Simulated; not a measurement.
# F_i (void) in AlN (F-43m), charge 0

Aim: the structure, spin and electronic states of F_i (void) in AlN (F-43m) with charge 0. The model is a cell of 54 host atoms with 1 F put in.

Main program and level: unnamed code; plane-wave PAW DFT, r2SCAN; relaxation and single points of a defect supercell.

## 1. The starting structure

The cell holds 55 atoms: 27 Al, 27 N and 1 F. Its edges and angles: a = 9.269 Å, b = 9.269 Å, c = 9.269 Å, α = 60.0°, β = 60.0°, γ = 60.0°. It derives from AlN (space group F-43m). Nearest the centre at fractional (0.167, 0.833, 0.833): F55 at 0.00 Å, N18 at 1.89 Å, N36 at 1.89 Å, N14 at 1.89 Å, N6 at 1.89 Å, Al35 at 2.18 Å, Al31 at 2.18 Å, Al23 at 2.18 Å.

Coordinates:

```xyz
55
Lattice="0.0000 6.5542 6.5542 6.5542 0.0000 6.5542 6.5542 6.5542 0.0000" Properties=species:S:1:pos:R:3 pbc="T T T"
Al    0.0000    0.0000    0.0000
N     1.0924    1.0924    1.0924
Al    2.1847    2.1847    0.0000
N     3.2771    3.2771    1.0924
Al    4.3695    4.3695    0.0000
N     5.4618    5.4618    1.0924
Al    2.1847    0.0000    2.1847
N     3.2771    1.0924    3.2771
Al    4.3695    2.1847    2.1847
N     5.4618    3.2771    3.2771
Al    6.5542    4.3695    2.1847
N     7.6466    5.4618    3.2771
Al    4.3695    0.0000    4.3695
N     5.4618    1.0924    5.4618
Al    6.5542    2.1847    4.3695
N     7.6466    3.2771    5.4618
Al    8.7389    4.3695    4.3695
N     9.8313    5.4618    5.4618
Al    0.0000    2.1847    2.1847
N     1.0924    3.2771    3.2771
Al    2.1847    4.3695    2.1847
N     3.2771    5.4618    3.2771
Al    4.3695    6.5542    2.1847
N     5.4618    7.6466    3.2771
Al    2.1847    2.1847    4.3695
N     3.2771    3.2771    5.4618
Al    4.3695    4.3695    4.3695
N     5.4618    5.4618    5.4618
Al    6.5542    6.5542    4.3695
N     7.6466    7.6466    5.4618
Al    4.3695    2.1847    6.5542
N     5.4618    3.2771    7.6466
Al    6.5542    4.3695    6.5542
N     7.6466    5.4618    7.6466
Al    8.7389    6.5542    6.5542
N     9.8313    7.6466    7.6466
Al    0.0000    4.3695    4.3695
N     1.0924    5.4618    5.4618
Al    2.1847    6.5542    4.3695
N     3.2771    7.6466    5.4618
Al    4.3695    8.7389    4.3695
N     5.4618    9.8313    5.4618
Al    2.1847    4.3695    6.5542
N     3.2771    5.4618    7.6466
Al    4.3695    6.5542    6.5542
N     5.4618    7.6466    7.6466
Al    6.5542    8.7389    6.5542
N     7.6466    9.8313    7.6466
Al    4.3695    4.3695    8.7389
N     5.4618    5.4618    9.8313
Al    6.5542    6.5542    8.7389
N     7.6466    7.6466    9.8313
Al    8.7389    8.7389    8.7389
N     9.8313    9.8313    9.8313
F    10.9236    6.5542    6.5542
```

The host's dielectric constants go in as inputs: 4.64 for the electrons alone, 8.51 with the ions, computed on the host (DFPT, PBEsol, on the r2SCAN cell), and a cell off the functional's own equilibrium shifts the ionic part.

The cell's shortest repeat is 9.3 Å.

The total moment is held at 1 μB.

## 2. Relaxing the atoms, r2SCAN

Each atom starts 0.05 Å or so off its site in a random direction: a symmetric start keeps its symmetry, and would miss off-centre moves and Jahn–Teller distortions. Forces are taken at one point at (¼, ¼, ¼). The electron count is odd, so at least one spin is unpaired; this run locks the moment at 1 μB.

q0_M1.relax/input.yaml reads:

```yaml
crystal:
  lattice:
    - [0.0, 2.18472995, 2.18472995]
    - [2.18472995, 0.0, 2.18472995]
    - [2.18472995, 2.18472995, 0.0]
  atoms:
    - { symbol: Al, position: [0.0, 0.0, 0.0] }
    - { symbol: "N", position: [0.25, 0.25, 0.25] }
  supercell: [3, 3, 3]
  defects:
    - { interstitial: { symbol: F, position: [0.166667, 0.833333, 0.833333] } }
basis:
  ecutwfc: 500
  xc_grid: 2
hamiltonian:
  xc: r2scan
  pseudopotentials: { kind: paw, paw: { folder: soft_1 } }
kpoints:
  mp_grid: { grid: [1, 1, 1], shift: [0.25, 0.25, 0.25] }
magnetization:
  spin_polarized: true
  initial_magnetization: 1
  spin_locking: { lock_magnetization: hard }
scf:
  occupations: { method: fixed }
  max_iter: 80
output:
  forces: true
  charged_corrections: { epsilon: 4.64, static_epsilon: 8.51 }
relax:
  f_tol: 0.02
  max_steps: 80
  random_displacement: { amplitude: 0.05, seed: 7180 }
checkpoint:
  write: "../q0_M1.relax.run"
  compress: false
  write_wavefunctions: true
  write_every: 100000
```

Run with:

```console
dft run input.yaml --threads 4 --pin off --max-ram 7536MiB --backend cpu --events-out ev --progress --plain --runs-dir out
```

Numbers of over 12 decimals in the logs are rounded to 6 here.

The log of the run:

```text
[... repeated set-up lines and file paths are left out, and long positions are rounded to six places ...]
Warning: This run holds its total moment fixed (magnetization.spin_locking.lock_magnetization: hard) and mixes its density by anderson or broyden (scf.mixing.algorithm, typed or taken by auto). [...]
Engine: dft, aarch64-unknown-linux-gnu
Pseudopotentials: kind: paw
Pseudopotential: Al, paw, valence charge 3, recommended cutoff 500 eV (meta_gga), soft_1/Al.paw
Pseudopotential: N, paw, valence charge 5, recommended cutoff 500 eV (meta_gga), soft_1/N.paw
Pseudopotential: F, paw, valence charge 7, recommended cutoff 500 eV (meta_gga), soft_1/F.paw
Functional definition: r2SCAN
  parameter k0 = 0.174
  parameter k1 = 0.065
  parameter a1 = 4.9479
  exchange = r2scan_x(k0 = k0, k1 = k1, a1 = a1)
  correlation = r2scan_c
Crystal: 55 atoms, lattice volume = 563.102 Å³
Basis set: ecut = 500 eV, 14331 PW (Γ), exchange–correlation on 144×144×144 points (8 copies of the dense FFT grid, shifted against one another)
Bands: 167, of which v1, the nominal top of the filled ones, is band 112 counted from 1 (111 counted from 0)
Symmetry: 1 space group operations
k-points: 1
Non-local potential: Al, projectors of the file, l = 0: 2, l = 1: 2, l = 2: 1
Non-local potential: N, projectors of the file, l = 0: 2, l = 1: 2, l = 2: 1
Non-local potential: F, projectors of the file, l = 0: 2, l = 1: 2, l = 2: 1
PAW form: soft (Blöchl's): semilocal exchange-correlation on the pseudo side does not see the compensation charge
PAW frozen core: Al, regenerated for the run's functional (the file was generated under x = pbe(κ = 0.804, μ = 0.219515), c = pbe(β = 0.066725))
PAW frozen core: N, regenerated for the run's functional (the file was generated under x = pbe(κ = 0.804, μ = 0.219515), c = pbe(β = 0.066725))
PAW frozen core: F, regenerated for the run's functional (the file was generated under x = pbe(κ = 0.804, μ = 0.219515), c = pbe(β = 0.066725))
PAW one-centre angular grid: Al, 302 points (default); XC on 160 Gauss nodes
PAW one-centre angular grid: N, 302 points (default); XC on 160 Gauss nodes
PAW one-centre angular grid: F, 302 points (default); XC on 160 Gauss nodes
Initial density: superposition of atomic densities (chi_scale 0.1, normalization cell, long waves kept (reshape's long-wave potential 0.63 eV rms))
Starting moments: Σ|m| = 1 μB on 55 of 55 sites
Initial wavefunctions: pseudopotential atomic-orbital guess
Functional: x = r2scan, c = r2scan; τ floored in thin density (d = 2e-4 eV/Å³)
SCF iter   1: F=—  HF=-25912.360507 eV  |F-HF|=—  |Δ(HF+E_count)|=         —  Δρ=1.07e-1 (↑1.06e-1 ↓1.07e-1)  dr2=3.91e2  dr2_τ=5.14e0  dr2_m=1.03e-2  M=1.000 μB ∫|m|=1.001 μB  β_m=1.20  ethr=3.10e-3  ⟨swp⟩=5.0  Hψ=1112  notcnv=0  defer=102
preconditioner: auto → Resta (q_TF=auto, 2.338 Å⁻¹)  ε∞=3.3  [insulator: Δε(μ)=0.054 eV  Ē_g=15.280 eV  n_scr=112 (ndim 8)  ℏωp=23.4 eV  f_vac=0.000  ε∞_Penn≈3.3]
spin=Collinear: Resta preconditioning applied to the charge; magnetization (m = ρ↑ − ρ↓) channel mixes plain (no charge-response kernel on spin).
SCF iter   2: F=—  HF=-25871.985735 eV  |F-HF|=—  |Δ(HF+E_count)|=    4.04e1  Δρ=5.39e-2 (↑5.39e-2 ↓5.05e-2)  dr2=5.49e1  dr2_τ=1.50e0  dr2_m=1.98e-1  M=1.000 μB ∫|m|=1.113 μB  β_m=1.20  ethr=3.10e-3  ⟨swp⟩=4.5  Hψ=991  notcnv=0  defer=102  κ⁻¹=1.0e0(r=1)
SCF iter   3: F=—  HF=-25864.071844 eV  |F-HF|=—  |Δ(HF+E_count)|=    7.91e0  Δρ=3.13e-2 (↑3.13e-2 ↓2.95e-2)  dr2=1.93e1  dr2_τ=1.59e-1  dr2_m=6.34e-2  M=1.000 μB ∫|m|=1.119 μB  β_m=1.20  ethr=3.10e-3  ⟨swp⟩=2.5  Hψ=583  notcnv=0  defer=102  κ⁻¹=2.3e-2(r=2)
SCF iter   4: F=—  HF=-25862.974390 eV  |F-HF|=—  |Δ(HF+E_count)|=    1.10e0  Δρ=1.56e-2 (↑1.53e-2 ↓1.56e-2)  dr2=3.09e0  dr2_τ=5.02e-2  dr2_m=4.10e-2  M=1.000 μB ∫|m|=1.209 μB  β_m=1.20  ethr=3.10e-3  ⟨swp⟩=3.0  Hψ=584  notcnv=0  defer=103  κ⁻¹=2.4e-3(r=3)
SCF iter   5: F=—  HF=-25863.220093 eV  |F-HF|=—  |Δ(HF+E_count)|=   2.46e-1  Δρ=9.87e-3 (↑9.80e-3 ↓9.87e-3)  dr2=1.17e0  dr2_τ=1.82e-2  dr2_m=7.42e-3  M=1.000 μB ∫|m|=1.156 μB  β_m=1.20  ethr=1.39e-3  ⟨swp⟩=2.0  Hψ=576  notcnv=0  defer=106  κ⁻¹=7.7e-4(r=4)
SCF iter   6: F=—  HF=-25863.359791 eV  |F-HF|=—  |Δ(HF+E_count)|=   1.40e-1  Δρ=3.76e-3 (↑3.76e-3 ↓3.55e-3)  dr2=1.74e-1  dr2_τ=3.93e-3  dr2_m=7.52e-3  M=1.000 μB ∫|m|=1.144 μB  β_m=1.20  ethr=5.23e-4  ⟨swp⟩=3.0  Hψ=463  notcnv=0  defer=105  κ⁻¹=1.7e-4(r=5)
SCF iter   7: F=—  HF=-25863.375829 eV  |F-HF|=—  |Δ(HF+E_count)|=   1.60e-2  Δρ=1.84e-3 (↑1.58e-3 ↓1.84e-3)  dr2=4.29e-2  dr2_τ=8.90e-4  dr2_m=3.87e-3  M=1.000 μB ∫|m|=1.145 μB  β_m=1.20  ethr=7.79e-5  ⟨swp⟩=2.5  Hψ=578  notcnv=0  defer=107  κ⁻¹=6.5e-5(r=6)
SCF iter   8: F=—  HF=-25863.379591 eV  |F-HF|=—  |Δ(HF+E_count)|=   3.76e-3  Δρ=1.06e-3 (↑7.65e-4 ↓1.06e-3)  dr2=1.42e-2  dr2_τ=1.79e-4  dr2_m=5.57e-4  M=1.000 μB ∫|m|=1.148 μB  β_m=1.20  ethr=1.92e-5  ⟨swp⟩=2.0  Hψ=459  notcnv=0  defer=107  κ⁻¹=1.4e-5(r=7)
SCF iter   9: F=—  HF=-25863.379796 eV  |F-HF|=—  |Δ(HF+E_count)|=   2.05e-4  Δρ=5.11e-4 (↑5.11e-4 ↓4.42e-4)  dr2=2.68e-3  dr2_τ=6.25e-5  dr2_m=1.56e-4  M=1.000 μB ∫|m|=1.150 μB  β_m=1.20  ethr=6.35e-6  ⟨swp⟩=2.0  Hψ=459  notcnv=0  defer=107  κ⁻¹=4.1e-6(r=8)
SCF iter  10: F=—  HF=-25863.380326 eV  |F-HF|=—  |Δ(HF+E_count)|=   5.30e-4  Δρ=3.55e-4 (↑2.88e-4 ↓3.55e-4)  dr2=1.20e-3  dr2_τ=2.26e-5  dr2_m=9.15e-5  M=1.000 μB ∫|m|=1.149 μB  β_m=1.20  ethr=1.20e-6  ⟨swp⟩=2.0  Hψ=459  notcnv=0  defer=107  κ⁻¹=1.3e-5(r=8)
SCF iter  11: F=—  HF=-25863.380589 eV  |F-HF|=—  |Δ(HF+E_count)|=   2.63e-4  Δρ=2.04e-4 (↑1.82e-4 ↓2.04e-4)  dr2=4.40e-4  dr2_τ=6.41e-6  dr2_m=5.29e-6  M=1.000 μB ∫|m|=1.149 μB  β_m=1.20  ethr=5.36e-7  ⟨swp⟩=2.0  Hψ=459  notcnv=0  defer=107  κ⁻¹=5.4e-6(r=8)
SCF iter  12: F=—  HF=-25863.380710 eV  |F-HF|=—  |Δ(HF+E_count)|=   1.21e-4  Δρ=9.42e-5 (↑7.04e-5 ↓9.42e-5)  dr2=8.57e-5  dr2_τ=1.69e-6  dr2_m=9.94e-6  M=1.000 μB ∫|m|=1.149 μB  β_m=1.20  ethr=1.97e-7  ⟨swp⟩=2.0  Hψ=459  notcnv=0  defer=107  κ⁻¹=1.8e-5(r=8)
SCF iter  13: F=—  HF=-25863.380734 eV  |F-HF|=—  |Δ(HF+E_count)|=   2.35e-5  Δρ=3.50e-5 (↑3.42e-5 ↓3.50e-5)  dr2=1.43e-5  dr2_τ=3.67e-7  dr2_m=1.15e-6  M=1.000 μB ∫|m|=1.149 μB  β_m=1.20  ethr=3.84e-8  ⟨swp⟩=2.0  Hψ=455  notcnv=0  defer=107  κ⁻¹=1.2e-5(r=8)
SCF iter  14: F=—  HF=-25863.380738 eV  |F-HF|=—  |Δ(HF+E_count)|=   3.95e-6  Δρ=1.93e-5 (↑1.93e-5 ↓1.77e-5)  dr2=3.44e-6  dr2_τ=1.03e-7  dr2_m=2.13e-7  M=1.000 μB ∫|m|=1.149 μB  β_m=1.20  ethr=4.48e-9  ⟨swp⟩=3.5  Hψ=789  notcnv=0  κ⁻¹=2.9e-5(r=8)
[...]
relax step  15: F+E_penalty+E_count = -25871.31577557 eV  Δ(F+E_penalty+E_count) = -1.878e-2 eV  max|allowed force component| = 1.916e-1 eV/Å  Δτ_max = 0.0727 Å  (7 SCF iters, dr2 threshold 1.00e-4 eV, accepted)
relax step  16: F+E_penalty+E_count = -25871.32261529 eV  Δ(F+E_penalty+E_count) = -6.840e-3 eV  max|allowed force component| = 1.907e-1 eV/Å  Δτ_max = 0.0275 Å  (7 SCF iters, dr2 threshold 9.18e-6 eV, accepted)
relax step  17: F+E_penalty+E_count = -25871.32630049 eV  Δ(F+E_penalty+E_count) = -3.685e-3 eV  max|allowed force component| = 8.635e-2 eV/Å  Δτ_max = 0.0099 Å  (6 SCF iters, dr2 threshold 9.10e-6 eV, accepted)
relax step  18: F+E_penalty+E_count = -25871.32773870 eV  Δ(F+E_penalty+E_count) = -1.438e-3 eV  max|allowed force component| = 4.040e-2 eV/Å  Δτ_max = 0.0090 Å  (6 SCF iters, dr2 threshold 1.53e-6 eV, accepted)
SCF iter   1: F=—  HF=-25871.327944 eV  |F-HF|=—  |Δ(HF+E_count)|=         —  Δρ=8.68e-5 (↑7.40e-5 ↓8.68e-5)  dr2=8.70e-5  dr2_τ=2.04e-4  dr2_m=3.79e-6  M=1.000 μB ∫|m|=1.159 μB  β_m=1.20  ethr=4.61e-7  ⟨swp⟩=4.0  Hψ=663  notcnv=0  defer=107
SCF iter   2: F=—  HF=-25871.327869 eV  |F-HF|=—  |Δ(HF+E_count)|=   7.48e-5  Δρ=5.15e-5 (↑5.15e-5 ↓5.12e-5)  dr2=4.22e-5  dr2_τ=5.53e-7  dr2_m=5.20e-8  M=1.000 μB ∫|m|=1.159 μB  β_m=1.20  ethr=3.90e-8  ⟨swp⟩=2.0  Hψ=574  notcnv=0  defer=102  κ⁻¹=1.0e0(r=1)
SCF iter   3: F=—  HF=-25871.327863 eV  |F-HF|=—  |Δ(HF+E_count)|=   6.02e-6  Δρ=2.87e-5 (↑2.83e-5 ↓2.87e-5)  dr2=1.29e-5  dr2_τ=1.80e-7  dr2_m=2.16e-8  M=1.000 μB ∫|m|=1.159 μB  β_m=1.20  ethr=1.89e-8  ⟨swp⟩=2.0  Hψ=238  notcnv=0  defer=102  κ⁻¹=4.2e-2(r=2)
SCF iter   4: F=—  HF=-25871.327862 eV  |F-HF|=—  |Δ(HF+E_count)|=   1.61e-6  Δρ=7.13e-6 (↑7.09e-6 ↓7.13e-6)  dr2=8.10e-7  dr2_τ=1.06e-8  dr2_m=8.29e-9  M=1.000 μB ∫|m|=1.159 μB  β_m=1.20  ethr=5.79e-9  ⟨swp⟩=2.0  Hψ=455  notcnv=0  defer=102  κ⁻¹=1.7e-3(r=3)
SCF iter   5: F=—  HF=-25871.327862 eV  |F-HF|=—  |Δ(HF+E_count)|=   3.59e-8  Δρ=4.16e-6 (↑4.16e-6 ↓4.10e-6)  dr2=2.69e-7  dr2_τ=2.74e-9  dr2_m=2.19e-9  M=1.000 μB ∫|m|=1.159 μB  β_m=1.20  ethr=3.63e-10  ⟨swp⟩=3.0  Hψ=460  notcnv=0  defer=102  κ⁻¹=6.3e-4(r=4)
SCF iter   6: F=-25871.327862 eV  HF=-25871.327862 eV  |F-HF|=5.09e-9  |Δ(HF+E_count)|=   3.42e-8  Δρ=1.88e-6 (↑1.85e-6 ↓1.88e-6)  dr2=5.26e-8  dr2_τ=6.85e-10  dr2_m=7.66e-10  M=1.000 μB ∫|m|=1.159 μB  ethr=4.48e-11  ⟨swp⟩=3.0  Hψ=788  notcnv=0
SCF 19 converged in 6 iterations: F = -25871.327862 eV  dr2 = 5.26e-8
relax step  19: F+E_penalty+E_count = -25871.32786172 eV  Δ(F+E_penalty+E_count) = -1.230e-4 eV  max|allowed force component| = 1.441e-2 eV/Å  Δτ_max = 0.0035 Å  (6 SCF iters, accepted)
NSCF: frozen V_eff on 1 k-points
the band table was solved once a step of the walk had ended and its energy, with any forces and stress, was formed, with the checks that follow a solve (1947 applications of the Hamiltonian). They found nothing against the state; [...]
iter 1 solved again at ethr=2.36e-11 eV; its pass at ethr=3.10e-3 eV (dr2=5.26e-8 eV) is discarded
SCF iter   1: F=—  HF=-25871.327862 eV  |F-HF|=—  |Δ(HF+E_count)|=         —  Δρ=1.88e-6 (↑1.85e-6 ↓1.88e-6)  dr2=5.26e-8  dr2_τ=6.85e-10  dr2_m=7.66e-10  M=1.000 μB ∫|m|=1.159 μB  β_m=1.20  ethr=2.36e-11  ⟨swp⟩=1.0  Hψ=934  notcnv=0
SCF iter   2: F=-25871.327862 eV  HF=-25871.327862 eV  |F-HF|=4.25e-9  |Δ(HF+E_count)|=   5.67e-9  Δρ=1.32e-6 (↑1.32e-6 ↓1.31e-6)  dr2=2.82e-8  dr2_τ=2.90e-10  dr2_m=3.25e-11  M=1.000 μB ∫|m|=1.159 μB  ethr=2.36e-11  ⟨swp⟩=2.0  Hψ=565  notcnv=0
SCF 20 converged in 2 iterations: F = -25871.327862 eV  dr2 = 2.82e-8
NSCF: frozen V_eff on 1 k-points
the band table was solved once a step of the walk had ended and its energy, with any forces and stress, was formed, with the checks that follow a solve (1305 applications of the Hamiltonian). They found nothing against the state; [...]
SCF converged after 2 iterations
Stability not checked: this state was not tested for a lower state beside it, because the mixer in use, unlike msr1, does not test its closes by its own steps (another_mixer; see scf.mixing.algorithm and scf.lower_state_search)
Magnetization: 1.0000 μB (112.0000 up, 111.0000 down)
Absolute magnetization: 1.1620 μB (∫|ρ↑−ρ↓|, with the PAW one-centre terms)
Spin contamination: 0.0062 ħ² per cell (⟨S²⟩ above its minimum at these occupations)
Per-site moments (μB) at R_I (Å): [(-0.00250232, 0.766978), (-0.000617021, 0.757956), (-8.731013806406654e-5, 0.757956), [... 52 left out ...]
Free energy (F): -25871.327862 eV
Harris-Foulkes:  -25871.327862 eV  (|F-HF|=4.25e-9)
Internal energy: -25871.327862 eV  (E = F + TS)
E sigma→0 (E₀):  -25871.327862 eV
Fermi energy:    6.916873 (↑ 6.916873, ↓ 6.899690) eV
--- Per-component energies (eV) ---
  E_band       = 306.852674
  E_kinetic    = 4482.895370
  E_local      = -6454.577675  (includes V_loc(G=0)·N_el)
  E_nonlocal   = 1266.589772
  E_hartree    = 2439.172645
  E_xc         = -2680.111115
  E_vxc        = -3298.877242  (∫ρ·V_xc dr)
  E_paw        = -16545.491693  (= ΣΔE_a)
  E_vpaw       = -744.911876  (= ΣTr[D̂ρ^β])
  E_aug_tail   = 0.000144  (compensation charges beyond the density's cutoff)
  E_vtau       = 177.388733  (kinetic-family band-sum trace: ∫τ·v_τ [+ j·A + Jᵃ·Aᵃ] dr)
  E_ewald      = -8377.352750
  E_core_change = -2.452560  (= ΣΔE_core)
  E_smearing   = -0.000000  (= −TS)
  E_closure    = 0.000000  (closes the sum)
  Σ components = -25871.327862   (vs F -25871.327862, Δ=0.00e0)
--- Forces (eV/Å), atoms counted from 1 ---
  atom   1  Al    -0.00398372    -0.00438486     0.00206219
  atom   2  N      0.01119117     0.00083071    -0.00006489
  [... 2 atoms left out ...]
  atom   5  Al     0.00285114    -0.00127603     0.00044730
  atom   6  N     -0.00201597    -0.00181561     0.00039377
  [... 6 atoms left out ...]
  atom  13  Al    -0.00037879    -0.00104848    -0.00009533
  atom  14  N     -0.00326902    -0.00097738     0.00007802
  [... 3 atoms left out ...]
  atom  18  N      0.00035440     0.00056209     0.00037322
  [... 4 atoms left out ...]
  atom  23  Al     0.00096331     0.00510132    -0.00614966
  [... 7 atoms left out ...]
  atom  31  Al    -0.00053939    -0.00320240     0.00172446
  [... 3 atoms left out ...]
  atom  35  Al     0.00091047    -0.00081150     0.00018173
  atom  36  N      0.00991047    -0.00332246    -0.00150423
  [... 18 atoms left out ...]
  atom  55  F     -0.01436340    -0.00191217     0.00605544
  max |Σ_I F_I| component: 3.15e-2 eV/Å
--- Band table (eV) ---
  k-point 0 ↑: bands = ["-19.8042", "-8.8085", "-8.1671", "-7.9224", [... 159 left out ...] "18.7118", "18.9432", "19.0049", "19.1265"]
  k-point 0 ↓: bands = ["-19.7011", "-8.7403", "-8.0305", "-7.7030", [... 159 left out ...] "18.7348", "18.9558", "19.0087", "19.1515"]
--- Relaxed structure (19 steps of the walk, 19 accepted, 0 SCFs on fresh bases) ---
  F+E_penalty+E_count = -25871.32786172 eV   max|allowed force component| = 1.441e-2 eV/Å
  atoms:
    - { symbol: Al, position: [-0.007332, -0.004027, 0.008928] }
    - { symbol: N, position: [0.074068, 0.088042, 0.090882] }
    [... 2 atoms left out ...]
    - { symbol: Al, position: [-0.004015, -0.006688, 0.662778] }
    - { symbol: N, position: [0.032234, 0.101796, 0.758537] }
    [... 6 atoms left out ...]
    - { symbol: Al, position: [-0.002733, 0.662952, 0.001243] }
    - { symbol: N, position: [0.074400, 0.741080, 0.090841] }
    [... 3 atoms left out ...]
    - { symbol: N, position: [0.086187, 0.746304, 0.749456] }
    [... 4 atoms left out ...]
    - { symbol: Al, position: [0.368684, -0.017533, 0.660395] }
    [... 7 atoms left out ...]
    - { symbol: Al, position: [0.329111, 0.669187, -0.004187] }
    [... 3 atoms left out ...]
    - { symbol: Al, position: [0.337103, 0.661636, 0.661958] }
    - { symbol: N, position: [0.431749, 0.734642, 0.739407] }
    [... 18 atoms left out ...]
    - { symbol: F, position: [0.234531, 0.935831, 0.887637] }
```

The job ended after 6.1 min (4 threads of Arm Neoverse V1, shared host; peak memory 1.8 GiB; 24 min of CPU time).

Step by step:

```
step  energy less that of the first step (eV)  largest force component (eV/Å)
   1                                   0.0000                          4.8120
   2                                  -3.8615                          1.6517
   3                                  -4.8410                          0.8808
   4                                  -5.1436                          0.7446
   5                                  -5.3169                          0.9704
   6                                  -5.6635                          3.5392
   7                                  -6.0312                          3.3961
   8                                  -6.7299                          1.1706
   9                                  -7.0559                          0.6728
  10                                  -7.2894                          0.7457
  11                                  -7.5207                          0.7249
  12                                  -7.7489                          0.4969
  13                                  -7.8914                          0.4395
  14                                  -7.9163                          0.3830
  15                                  -7.9350                          0.1916
  16                                  -7.9419                          0.1907
  17                                  -7.9456                          0.0864
  18                                  -7.9470                          0.0404
  19                                  -7.9471                          0.0144
```

The atoms that moved most (Å, from the sites as typed, ahead of the random displacement, the mean shift of all atoms taken out):

```
atom      dx      dy      dz  length
 F55   1.030   0.796   1.114   1.714
  N6   0.180  -0.283  -0.216   0.399
Al23  -0.153   0.186   0.114   0.267
 N36  -0.167   0.025  -0.004   0.169
 N24  -0.033   0.021   0.129   0.135
 N14  -0.007  -0.014  -0.119   0.120
 Al5  -0.067  -0.056  -0.072   0.113
  N2   0.083  -0.016  -0.032   0.090
```

The largest force component ends at 0.0144 eV/Å, within the tolerance of 0.02 eV/Å. The energy fell by 7.95 eV, counted from the randomly displaced start.

Neighbours of F55 at the end:

```
atom  distance (Å)
Al23         1.783
 Al1         1.859
Al19         2.022
Al31         2.029
  N6         2.198
 N36         2.313
 N24         2.314
 N14         2.344
  N2         2.347
```

(Part 1 of 2 ends here.)

[Logs are printed without paths, hosts, clocks, repeated set-up lines and the standing remarks that a program may print on its own settings, such as how far it seeks lower states.]

[Hosts, paths, dates, database ids (printed as entryN), source tags and the programs' standing remarks are cut or masked in the printed files.]

[A defect's name tells the site on which it was built; relaxed atoms can leave that site.]

[For some hosts the program warned that the k-mesh of the response run may be too coarse for force constants and the static dielectric constant; such warnings are not shown here.]
